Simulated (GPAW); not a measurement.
LiNbO3 (R3c), treated twice.

The structure is trigonal, space group R3c (No. 161). Conventional cell: a = 5.152 Å, b = 5.152 Å, c = 13.869 Å, α = 90.00°, β = 90.00°, γ = 120.00°. Nearest to Li lie 6 O at 2.07 to 2.24 Å. Nb has 6 O at 1.88 to 2.13 Å nearest. O has 2 Nb at 1.88 to 2.13 Å and 2 Li at 2.07 to 2.24 Å nearest. Farther neighbours and most contacts between anions are not listed.

```
Li Nb O
1.0
     2.57580    1.48714    4.62300
    -2.57580    1.48714    4.62300
     0.00000   -2.97428    4.62300
Li Nb O
2 2 6
Direct
  0.28150 0.28150 0.28150
  0.78150 0.78150 0.78150
  0.00006 0.00005 0.00005
  0.50006 0.50005 0.50005
  0.11231 0.35836 0.71959
  0.71959 0.11231 0.35836
  0.35836 0.71959 0.11231
  0.21959 0.85836 0.61231
  0.85836 0.61231 0.21959
  0.61231 0.21959 0.85836
```

The cell and positions come from the Crystallography Open Database and are kept as given unless a step says otherwise.

The first (GPAW, G0W0 on PBE, PAW, 4×4×4 mesh, 112 bands, screening to 60 eV, Godby-Needs plasmon pole) moved the gap on the mesh from 3.59 eV to 5.57 eV.

What gap does the second give (GPAW, G0W0 on PBE, PAW, 4×4×4 mesh, 112 bands, screening to 60 eV, full frequency, Hilbert transform)?

5.47 eV, that is −0.09 eV from the first. These two treatments agree here; that need not hold for other pole counts or grids.

These stock PAW sets were not made for GW.

In the G0W0 run levels were corrected at 2 k points alone, so a gap called «on the mesh» is the least over those, and an edge elsewhere would be missed.

Wall times in the study that this comes from, which may hold more runs than are used here (GPAW, PBE, LiNbO3, 10 atoms, cutoff 600 eV), all on 4 MPI ranks of Intel Xeon Platinum 8488C (Sapphire Rapids), shared host:

| run | k-mesh | bands | screening cutoff | frequencies | wall time |
| --- | --- | --- | --- | --- | --- |
| SCF | 6×6×6 | – | – | – | 47 s |
| states at fixed density | 4×4×4 | 251 | – | – | 1.7 min |
| G0W0 | 4×4×4 | 112 | 60 eV | plasmon pole | 2.9 min |
| G0W0 | 4×4×4 | 112 | 60 eV | full frequency | 3.5 min |

Each time is that of one step. Some steps read the files of earlier runs, which need not all be listed here.

[Paths, hosts, dates, memory and timing lines, banners, echoed tables and standing remarks are left out of the program output.]

[Logs are printed without paths, hosts, clocks, repeated set-up lines and the standing remarks that a program may print on its own settings, such as how far it seeks lower states.]

[Runs of the session that timed out or met a known fault of the program may be left out.]

[Hosts, paths, dates, database ids (printed as entryN), source tags and the programs' standing remarks are cut or masked in the printed files.]
